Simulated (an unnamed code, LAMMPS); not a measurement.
## A frame of amorphous polycarbonate of ethylene (as short chains C26O24H38) from 300 K (176 atoms) under strain

Aim: relax a frame of amorphous polycarbonate of ethylene (as short chains C26O24H38) from 300 K (176 atoms), then change its volume and shape to read moduli from the stress.

Calculated with the unnamed code; Kohn-Sham DFT, PBE+D4, PAW (set soft_2), plane waves.

## Step 1: Starting point

The cell holds 176 atoms: 52 C, 48 O and 76 H. Cell: a = 12.616 Å, b = 12.616 Å, c = 12.616 Å, α = 90.0°, β = 90.0°, γ = 90.0°. 2 polycarbonate of ethylene chains of 8 units with methyl end groups placed at random, at 1.22 g/cm³; overlaps pushed apart, then 20 ps at 800 K with MMFF94 bonds, angles, torsions, charges and radii (Halgren, J. Comput. Chem. 17, 490 (1996)) in harmonic and 12-6 forms. Snapshot after 30 ps at 300 K and fixed volume.

Limits known from the start: The network of contacts between molecules at the start is that of the classical potential that made the cell, and needn't be the one that DFT or experiment would give. Sampling is at Γ alone.

## Step 2: Single point at the start

A single point comes first, to see the forces before anything moves.

input.yaml

```yaml
crystal:
  lattice:
    - [12.6157, 0.0, 0.0]
    - [0.0, 12.6157, 0.0]
    - [0.0, 0.0, 12.6157]
  atoms:
    - { symbol: C, position: [0.05626, 0.28674, 0.27378] }
    - { symbol: O, position: [0.04078, 0.35147, 0.3647] }
    - { symbol: C, position: [0.94352, 0.34291, 0.40717] }
    - { symbol: O, position: [0.8733, 0.28582, 0.38107] }
    - { symbol: O, position: [0.9313, 0.42681, 0.47684] }
    - { symbol: C, position: [0.8287, 0.42044, 0.52316] }
    - { symbol: C, position: [0.83346, 0.45967, 0.63282] }
    - { symbol: O, position: [0.87876, 0.56493, 0.63391] }
    - { symbol: C, position: [0.80994, 0.64459, 0.61052] }
    - { symbol: O, position: [0.83531, 0.73598, 0.60706] }
    - { symbol: O, position: [0.7105, 0.6123, 0.60006] }
    - { symbol: C, position: [0.63752, 0.69434, 0.58261] }
    - { symbol: C, position: [0.5357, 0.65814, 0.63518] }
    - { symbol: O, position: [0.51553, 0.54891, 0.61925] }
    - { symbol: C, position: [0.47765, 0.52865, 0.51979] }
    - { symbol: O, position: [0.48388, 0.59214, 0.44685] }
    - { symbol: O, position: [0.42751, 0.43445, 0.51666] }
    - { symbol: C, position: [0.37762, 0.41678, 0.41572] }
    - { symbol: C, position: [0.45146, 0.39435, 0.32136] }
    - { symbol: O, position: [0.48228, 0.28757, 0.31499] }
    - { symbol: C, position: [0.56501, 0.2702, 0.37758] }
    - { symbol: O, position: [0.6075, 0.33889, 0.43172] }
    - { symbol: O, position: [0.59166, 0.16909, 0.37392] }
    - { symbol: C, position: [0.68211, 0.14209, 0.44214] }
    - { symbol: C, position: [0.66794, 0.03656, 0.49516] }
    - { symbol: O, position: [0.72809, 0.03288, 0.59092] }
    - { symbol: C, position: [0.83732, 0.01606, 0.57592] }
    - { symbol: O, position: [0.88186, 0.00896, 0.49322] }
    - { symbol: O, position: [0.88544, 0.03798, 0.66857] }
    - { symbol: C, position: [0.99645, 0.003, 0.66598] }
    - { symbol: C, position: [0.07781, 0.06962, 0.60428] }
    - { symbol: O, position: [0.06602, 0.1762, 0.64013] }
    [... 138 atom lines left out ...]
    - { symbol: H, position: [0.50351, 0.55123, 0.91351] }
    - { symbol: H, position: [0.48921, 0.41792, 0.03552] }
    - { symbol: H, position: [0.53982, 0.5266, 0.10616] }
    - { symbol: H, position: [0.64314, 0.3626, 0.14596] }
    - { symbol: H, position: [0.68336, 0.34765, 0.01407] }
    - { symbol: H, position: [0.72882, 0.44998, 0.08934] }
kpoints:
  mp_grid: { grid: [1, 1, 1] }
hamiltonian:
  xc: pbe
  dispersion: d4
scf:
  occupations: { method: gaussian, width: 0.025 }
output:
  forces: true
```

On the command line:

```bash
dft run input.yaml --threads 4 --pin off --max-ram 8192MiB --backend cpu --events-out ev --progress --plain --runs-dir out
```

Numbers of over 12 decimals in the logs are rounded to 6 here.

The log of the run:

```text
[...]
Pseudopotentials: kind: paw
Pseudopotential: C, paw, valence charge 4, recommended cutoff 420 eV (normal), C.paw
Pseudopotential: O, paw, valence charge 6, recommended cutoff 420 eV (normal), O.paw
Pseudopotential: H, paw, valence charge 1, recommended cutoff 420 eV (normal), H.paw
[... 5 lines on functional and potentials left out ...]
Crystal: 176 atoms, lattice volume = 2007.863 Å³
Basis set: ecut = 420 eV, 39127 PW (Γ), exchange–correlation on 180×180×180 points (8 copies of the dense FFT grid, shifted against one another)
Bands: 462, of which v1, the nominal top of the filled ones, is band 286 counted from 1 (285 counted from 0)
Symmetry: 1 space group operations
Space group: P1 (ITA 1), of the structure as read, at distance tolerance 1.3e-4 Å
k-points: 1
[... 7 lines on functional and potentials left out ...]
Initial density: superposition of atomic densities (neutral atoms: chi_scale 0, normalization atom), corrected by the library's trained network
Initial wavefunctions: pseudopotential atomic-orbital guess
[...]
SCF iter   1: F=—  HF=-41473.524822 eV  |F-HF|=—  |Δ(HF+E_count)|=         —  Δρ=4.90e-3  dr2=5.32e-1  ethr=1.77e-3  ⟨swp⟩=6.0  Hψ=1869  notcnv=0  defer=146
preconditioner: auto → Resta (q_TF=auto, 2.213 Å⁻¹)  ε∞=2.4  [insulator: Δε(μ)=5.313 eV  Ē_g=16.913 eV  σ=0.025 eV  W_gap=1.00  n_scr=364 (ndim 8)  ℏωp=19.8 eV  f_vac=0.310  D(μ)=0.00/eV (n_scr^D=0)  ε∞_Penn≈2.4]
SCF iter   2: F=—  HF=-41473.439997 eV  |F-HF|=—  |Δ(HF+E_count)|=   8.48e-2  Δρ=2.47e-3  dr2=1.17e-1  ethr=9.29e-5  ⟨swp⟩=2.0  Hψ=695  notcnv=0  defer=167
SCF iter   3: F=—  HF=-41473.447110 eV  |F-HF|=—  |Δ(HF+E_count)|=   7.11e-3  Δρ=1.51e-3  dr2=5.03e-2  ethr=2.05e-5  ⟨swp⟩=6.0  Hψ=594  notcnv=0  defer=38
automatic band count: iteration 3 solves 332 bands in place of 462: the levels show a gap, and the empty bands left out lie too high to hold charge; the band table lists the bands solved (type scf.n_extra_bands for more)
SCF iter   4: F=—  HF=-41473.441042 eV  |F-HF|=—  |Δ(HF+E_count)|=   6.07e-3  Δρ=4.44e-4  dr2=5.34e-3  ethr=8.79e-6  ⟨swp⟩=2.0  Hψ=660  notcnv=0  defer=39
SCF iter   5: F=—  HF=-41473.440665 eV  |F-HF|=—  |Δ(HF+E_count)|=   3.78e-4  Δρ=1.80e-4  dr2=8.60e-4  ethr=9.34e-7  ⟨swp⟩=2.0  Hψ=550  notcnv=0  defer=39
[...]
SCF iter  10: F=—  HF=-41473.440831 eV  |F-HF|=—  |Δ(HF+E_count)|=   2.33e-7  Δρ=2.31e-6  dr2=1.18e-7  ethr=1.75e-11  ⟨swp⟩=5.0  Hψ=1149  notcnv=0
SCF iter  11: F=-41473.440831 eV  HF=-41473.440831 eV  |F-HF|=3.91e-8  |Δ(HF+E_count)|=   4.28e-8  Δρ=1.50e-6  dr2=4.42e-8  ethr=1.75e-11  ⟨swp⟩=4.0  Hψ=1126  notcnv=0
SCF 1 converged in 11 iterations: F = -41473.440831 eV  dr2 = 4.42e-8
[...]
SCF converged after 11 iterations
Free energy (F): -41473.440831 eV
Harris-Foulkes:  -41473.440831 eV  (|F-HF|=3.91e-8)
Internal energy: -41473.440831 eV  (E = F + TS)
E sigma→0 (E₀):  -41473.440831 eV
Fermi energy:    1.443534 eV
--- Per-component energies (eV) ---
[...]
Σ components = -41473.440831   (vs F -41473.440831, Δ=0.00e0)
--- Forces (eV/Å), atoms counted from 1 ---
  atom   1  C      0.01179460    -0.44412781    -1.29699221
  atom   2  O     -0.10142072    -0.04654595     0.42352147
  atom   3  C      0.76783499     2.63764442     0.06951581
  atom   4  O     -0.78474474    -1.63188468    -0.61063522
[...]
atom 176  H      0.13085539     0.53351046    -0.02542216
  max |Σ_I F_I| component: 1.49e-4 eV/Å
```

Wall time 22 s (4 threads of AMD EPYC 9R14 (Zen 4), shared host); peak memory 2.9 GiB; 63 s of CPU time.

In the SCF lines HF is the Harris–Foulkes energy and dr2 the Hartree energy of the density residual, in eV; the loop may stop once dr2 is under the threshold and the program's other checks hold. Hψ counts applications of the Hamiltonian.

The r.m.s. force at the start is 0.89 eV/Å.

## Step 3: Cell and atoms relaxed

The cell is relaxed with the atoms, since the starting lattice needn't suit this functional.

input.yaml

```yaml
crystal:
  lattice:
    - [12.6157, 0.0, 0.0]
    - [0.0, 12.6157, 0.0]
    - [0.0, 0.0, 12.6157]
  atoms:
    [... the 176 atom lines of step 2 ...]
kpoints:
  mp_grid: { grid: [1, 1, 1] }
hamiltonian:
  xc: pbe
  dispersion: d4
scf:
  occupations: { method: gaussian, width: 0.025 }
output:
  forces: true
relax:
  f_tol: 0.05
  max_steps: 150
  cell: {}
```

The log of the run:

```text
[...]
Crystal: 176 atoms, lattice volume = 2007.863 Å³
Basis set: ecut = 420 eV, 39127 PW (Γ), exchange–correlation on 180×180×180 points (8 copies of the dense FFT grid, shifted against one another)
Bands: 462, of which v1, the nominal top of the filled ones, is band 286 counted from 1 (285 counted from 0)
Symmetry: 1 space group operations
[...]
k-points: 1
[...]
SCF iter   1: F=—  HF=-41473.524824 eV  |F-HF|=—  |Δ(HF+E_count)|=         —  Δρ=4.90e-3  dr2=5.32e-1  ethr=1.77e-3  ⟨swp⟩=6.0  Hψ=1869  notcnv=0  defer=146
[...]
SCF iter  10: F=—  HF=-41473.440831 eV  |F-HF|=—  |Δ(HF+E_count)|=   2.27e-7  Δρ=2.38e-6  dr2=1.24e-7  ethr=1.75e-11  ⟨swp⟩=4.0  Hψ=1278  notcnv=0
SCF iter  11: F=-41473.440831 eV  HF=-41473.440831 eV  |F-HF|=3.75e-8  |Δ(HF+E_count)|=   4.37e-8  Δρ=1.47e-6  dr2=4.29e-8  ethr=1.75e-11  ⟨swp⟩=4.0  Hψ=1213  notcnv=0
SCF 1 converged in 11 iterations: F = -41473.440831 eV  dr2 = 4.29e-8
[...]
relax step   1: F+E_penalty+E_count = -41473.44083108 eV  Δ(F+E_penalty+E_count) = +0.000e0 eV  max|allowed force component| = 3.391e0 eV/Å  Δτ_max = 0.0000 Å  P = +0.860 GPa  Ω = 2007.863 Å³  (11 SCF iters, dr2 threshold 1.00e-7 eV, accepted)
[... from here on, the SCF cycles and remarks between the steps are left out ...]
relax step   2: F+E_penalty+E_count = -41479.07620450 eV  Δ(F+E_penalty+E_count) = -5.635e0 eV  max|allowed force component| = 1.641e0 eV/Å  Δτ_max = 0.1988 Å  P = -0.434 GPa  Ω = 2030.781 Å³  energy of the carried Pulay correction = -7.433e-2 eV  (8 SCF iters, dr2 threshold 1.76e-5 eV, accepted)
relax step   3: F+E_penalty+E_count = -41480.66531107 eV  Δ(F+E_penalty+E_count) = -1.589e0 eV  max|allowed force component| = 1.667e0 eV/Å  Δτ_max = 0.1922 Å  P = -0.806 GPa  Ω = 2032.791 Å³  energy of the carried Pulay correction = -8.081e-2 eV  (8 SCF iters, dr2 threshold 1.76e-5 eV, accepted)
relax step   4: F+E_penalty+E_count = -41481.39497463 eV  Δ(F+E_penalty+E_count) = -7.297e-1 eV  max|allowed force component| = 8.605e-1 eV/Å  Δτ_max = 0.2000 Å  P = -0.163 GPa  Ω = 1948.574 Å³  energy of the carried Pulay correction = +1.963e-1 eV  (8 SCF iters, dr2 threshold 1.76e-5 eV, accepted)
relax step   5: F+E_penalty+E_count = -41481.67185687 eV  Δ(F+E_penalty+E_count) = -2.769e-1 eV  max|allowed force component| = 2.032e-1 eV/Å  Δτ_max = 0.1948 Å  P = -0.149 GPa  Ω = 1968.447 Å³  energy of the carried Pulay correction = +1.298e-1 eV  (8 SCF iters, dr2 threshold 1.76e-5 eV, accepted)
relax step   6: F+E_penalty+E_count = -41481.82404211 eV  Δ(F+E_penalty+E_count) = -1.522e-1 eV  max|allowed force component| = 2.235e-1 eV/Å  Δτ_max = 0.2000 Å  P = -0.067 GPa  Ω = 1967.353 Å³  energy of the carried Pulay correction = +1.335e-1 eV  (8 SCF iters, dr2 threshold 2.58e-6 eV, accepted)
relax step   7: F+E_penalty+E_count = -41481.96499783 eV  Δ(F+E_penalty+E_count) = -1.410e-1 eV  max|allowed force component| = 3.979e-1 eV/Å  Δτ_max = 0.1951 Å  P = -0.249 GPa  Ω = 1953.231 Å³  energy of the carried Pulay correction = +1.807e-1 eV  (9 SCF iters, dr2 threshold 3.12e-6 eV, accepted)
relax step   8: F+E_penalty+E_count = -41482.06238297 eV  Δ(F+E_penalty+E_count) = -9.739e-2 eV  max|allowed force component| = 2.698e-1 eV/Å  Δτ_max = 0.1951 Å  P = +0.022 GPa  Ω = 1950.550 Å³  energy of the carried Pulay correction = +1.897e-1 eV  (8 SCF iters, dr2 threshold 9.89e-6 eV, accepted)
relax step   9: F+E_penalty+E_count = -41482.13413002 eV  Δ(F+E_penalty+E_count) = -7.175e-2 eV  max|allowed force component| = 3.987e-1 eV/Å  Δτ_max = 0.1951 Å  P = -0.326 GPa  Ω = 1940.545 Å³  energy of the carried Pulay correction = +2.233e-1 eV  (9 SCF iters, dr2 threshold 4.55e-6 eV, accepted)
relax step  10: F+E_penalty+E_count = -41482.17966644 eV  Δ(F+E_penalty+E_count) = -4.554e-2 eV  max|allowed force component| = 4.023e-1 eV/Å  Δτ_max = 0.0895 Å  P = +0.031 GPa  Ω = 1939.269 Å³  energy of the carried Pulay correction = +2.276e-1 eV  (7 SCF iters, dr2 threshold 9.93e-6 eV, accepted)
relax step  11: F+E_penalty+E_count = -41482.21898057 eV  Δ(F+E_penalty+E_count) = -3.931e-2 eV  max|allowed force component| = 5.295e-1 eV/Å  Δτ_max = 0.1677 Å  P = -0.114 GPa  Ω = 1937.777 Å³  energy of the carried Pulay correction = +2.327e-1 eV  (8 SCF iters, dr2 threshold 1.01e-5 eV, accepted)
relax step  12: F+E_penalty+E_count = -41482.24624099 eV  Δ(F+E_penalty+E_count) = -2.726e-2 eV  max|allowed force component| = 1.476e-1 eV/Å  Δτ_max = 0.0514 Å  P = -0.063 GPa  Ω = 1938.142 Å³  energy of the carried Pulay correction = +2.314e-1 eV  (6 SCF iters, dr2 threshold 1.75e-5 eV, accepted)
relax step  13: F+E_penalty+E_count = -41482.27407613 eV  Δ(F+E_penalty+E_count) = -2.784e-2 eV  max|allowed force component| = 1.294e-1 eV/Å  Δτ_max = 0.1048 Å  P = -0.092 GPa  Ω = 1935.630 Å³  energy of the carried Pulay correction = +2.399e-1 eV  (9 SCF iters, dr2 threshold 1.36e-6 eV, accepted)
[...]
relax step  24: F+E_penalty+E_count = -41482.29022394 eV  Δ(F+E_penalty+E_count) = +3.835e-2 eV  max|allowed force component| = 2.169e-1 eV/Å  Δτ_max = 0.2000 Å  P = -0.015 GPa  Ω = 1938.348 Å³  energy of the carried Pulay correction = +2.307e-1 eV  (9 SCF iters, dr2 threshold 1.87e-7 eV, rejected (line search))
relax step  25: F+E_penalty+E_count = -41482.33002931 eV  Δ(F+E_penalty+E_count) = -1.457e-3 eV  max|allowed force component| = 9.162e-2 eV/Å  Δτ_max = 0.0957 Å  P = -0.019 GPa  Ω = 1936.610 Å³  energy of the carried Pulay correction = +2.366e-1 eV  (12 SCF iters, accepted)
relax step  26: F+E_penalty+E_count = -41482.33271714 eV  Δ(F+E_penalty+E_count) = -2.688e-3 eV  max|allowed force component| = 4.500e-2 eV/Å  Δτ_max = 0.0365 Å  P = -0.010 GPa  Ω = 1936.298 Å³  energy of the carried Pulay correction = +2.377e-1 eV  (7 SCF iters, dr2 threshold 5.25e-7 eV, accepted)
relax step  27: F+E_penalty+E_count = -41482.33436876 eV  Δ(F+E_penalty+E_count) = -1.652e-3 eV  max|allowed force component| = 2.093e-1 eV/Å  Δτ_max = 0.0784 Å  P = -0.057 GPa  Ω = 1935.963 Å³  energy of the carried Pulay correction = +2.388e-1 eV  (11 SCF iters, accepted)
relax step  28: F+E_penalty+E_count = -41482.33806543 eV  Δ(F+E_penalty+E_count) = -3.697e-3 eV  max|allowed force component| = 6.577e-2 eV/Å  Δτ_max = 0.0249 Å  P = -0.009 GPa  Ω = 1935.428 Å³  energy of the carried Pulay correction = +2.406e-1 eV  (6 SCF iters, dr2 threshold 2.74e-6 eV, accepted)
relax step  29: F+E_penalty+E_count = -41482.33697335 eV  Δ(F+E_penalty+E_count) = +1.092e-3 eV  max|allowed force component| = 2.747e-2 eV/Å  Δτ_max = 0.0417 Å  P = -0.007 GPa  Ω = 1936.071 Å³  energy of the carried Pulay correction = +2.384e-1 eV  (7 SCF iters, dr2 threshold 2.70e-7 eV, accepted)
relax step  30: F+E_penalty+E_count = -41482.33690117 eV  Δ(F+E_penalty+E_count) = +7.218e-5 eV  max|allowed force component| = 8.960e-2 eV/Å  Δτ_max = 0.0614 Å  P = -0.018 GPa  Ω = 1936.239 Å³  energy of the carried Pulay correction = +2.379e-1 eV  (10 SCF iters, accepted)
relax step  31: F+E_penalty+E_count = -41482.33836034 eV  Δ(F+E_penalty+E_count) = -1.459e-3 eV  max|allowed force component| = 3.520e-2 eV/Å  Δτ_max = 0.0148 Å  P = +0.004 GPa  Ω = 1936.000 Å³  energy of the carried Pulay correction = +2.387e-1 eV  (6 SCF iters, dr2 threshold 5.02e-7 eV, accepted)
relax step  32: F+E_penalty+E_count = -41482.17793353 eV  Δ(F+E_penalty+E_count) = +1.604e-1 eV  max|allowed force component| = 3.543e-2 eV/Å  Δτ_max = 0.0000 Å  P = -0.138 GPa  Ω = 1936.000 Å³  stress off target by 2.46e-1 GPa  SCF on the basis re-selected at this cell (its energy is not comparable with the rows above)  (7 SCF iters)
relax step  33: F+E_penalty+E_count = -41482.30183080 eV  Δ(F+E_penalty+E_count) = -1.239e-1 eV  max|allowed force component| = 3.693e-2 eV/Å  Δτ_max = 0.0479 Å  P = +0.008 GPa  Ω = 1904.227 Å³  energy of the carried Pulay correction = +1.012e-1 eV  (9 SCF iters, dr2 threshold 1.52e-7 eV, accepted)
relax step  34: F+E_penalty+E_count = -41482.31978502 eV  Δ(F+E_penalty+E_count) = -1.795e-2 eV  max|allowed force component| = 3.200e-2 eV/Å  Δτ_max = 0.0322 Å  P = +0.024 GPa  Ω = 1899.922 Å³  energy of the carried Pulay correction = +1.138e-1 eV  (10 SCF iters, accepted)
relax step  35: F+E_penalty+E_count = -41482.20900831 eV  Δ(F+E_penalty+E_count) = +1.108e-1 eV  max|allowed force component| = 3.277e-2 eV/Å  Δτ_max = 0.0000 Å  P = -0.022 GPa  Ω = 1899.922 Å³  stress off target by 7.18e-2 GPa  SCF on the basis re-selected at this cell (its energy is not comparable with the rows above)  (6 SCF iters)
relax step  36: F+E_penalty+E_count = -41482.26544417 eV  Δ(F+E_penalty+E_count) = -5.644e-2 eV  max|allowed force component| = 6.284e-2 eV/Å  Δτ_max = 0.0773 Å  P = +0.024 GPa  Ω = 1885.122 Å³  energy of the carried Pulay correction = +4.738e-2 eV  (10 SCF iters, dr2 threshold 1.29e-8 eV, accepted)
relax step  37: F+E_penalty+E_count = -41482.26854793 eV  Δ(F+E_penalty+E_count) = -3.104e-3 eV  max|allowed force component| = 4.940e-2 eV/Å  Δτ_max = 0.0151 Å  P = +0.006 GPa  Ω = 1884.685 Å³  energy of the carried Pulay correction = +4.889e-2 eV  (7 SCF iters, dr2 threshold 2.47e-7 eV, accepted)
relax step  38: F+E_penalty+E_count = -41482.22909993 eV  Δ(F+E_penalty+E_count) = +3.945e-2 eV  max|allowed force component| = 4.922e-2 eV/Å  Δτ_max = 0.0000 Å  P = -0.003 GPa  Ω = 1884.685 Å³  stress off target by 3.85e-2 GPa  SCF on the basis re-selected at this cell (its energy is not comparable with the rows above)  (6 SCF iters)
[...]
SCF converged after 6 iterations
Free energy (F): -41482.229100 eV
[...]
Internal energy: -41482.229100 eV  (E = F + TS)
E sigma→0 (E₀):  -41482.229100 eV
Fermi energy:    1.958153 eV
[...]
Σ components = -41482.229100   (vs F -41482.229100, Δ=0.00e0)
--- Forces (eV/Å), atoms counted from 1 ---
  atom   1  C      0.00397621    -0.00785736    -0.00673816
  atom   2  O     -0.00487473     0.00154309     0.00534113
  atom   3  C      0.01268503    -0.01580357    -0.00005218
  atom   4  O     -0.00177185     0.00943078    -0.00351857
[...]
atom 176  H     -0.00042734     0.00169604     0.00016035
  max |Σ_I F_I| component: 1.02e-5 eV/Å
--- Stress (GPa, compression-positive) ---
        0.016247       0.007058       0.001231
        0.007057      -0.037432       0.002806
        0.001230       0.002805       0.013047
  P = ⅓ Tr σ = -0.0027 GPa (-0.027 kbar)
--- Relaxed structure (35 steps of the walk, 34 accepted, 3 SCFs on fresh bases) ---
  F+E_penalty+E_count = -41482.22909993 eV   max|allowed force component| = 4.922e-2 eV/Å   (the final SCF, on the basis selected at the relaxed cell)
  cell:  # Å, volume = 1884.6846 Å³
    - [12.605205, 0.060343, 0.010642]
    - [0.060343, 11.874813, 0.112043]
    - [0.010642, 0.112043, 12.592422]
  atoms:
    - { symbol: C, position: [0.106274, 0.278844, 0.275028] }
    - { symbol: O, position: [0.061067, 0.368166, 0.337617] }
    - { symbol: C, position: [0.978027, 0.335499, 0.398193] }
    - { symbol: O, position: [0.940815, 0.241613, 0.401808] }
[...]
- { symbol: H, position: [0.752413, 0.532746, 0.120610] }
```

Wall time 10 min (4 threads); peak memory 2.9 GiB.

The relaxation converged after 35 steps, with a largest force component of 0.049 eV/Å.

(Part 1 of 3 ends here.)

[Logs are printed without paths, hosts, clocks, repeated set-up lines and the standing remarks that a program may print on its own settings, such as how far it seeks lower states.]

[Hosts, paths, dates, database ids (printed as entryN), source tags and the programs' standing remarks are cut or masked in the printed files.]

[The MMFF94 radii named for the starting cell were scaled by 0.96; in molecules described by MMFF94, hydrogen bound to N, O or S took a small fixed 12-6 site in their place.]
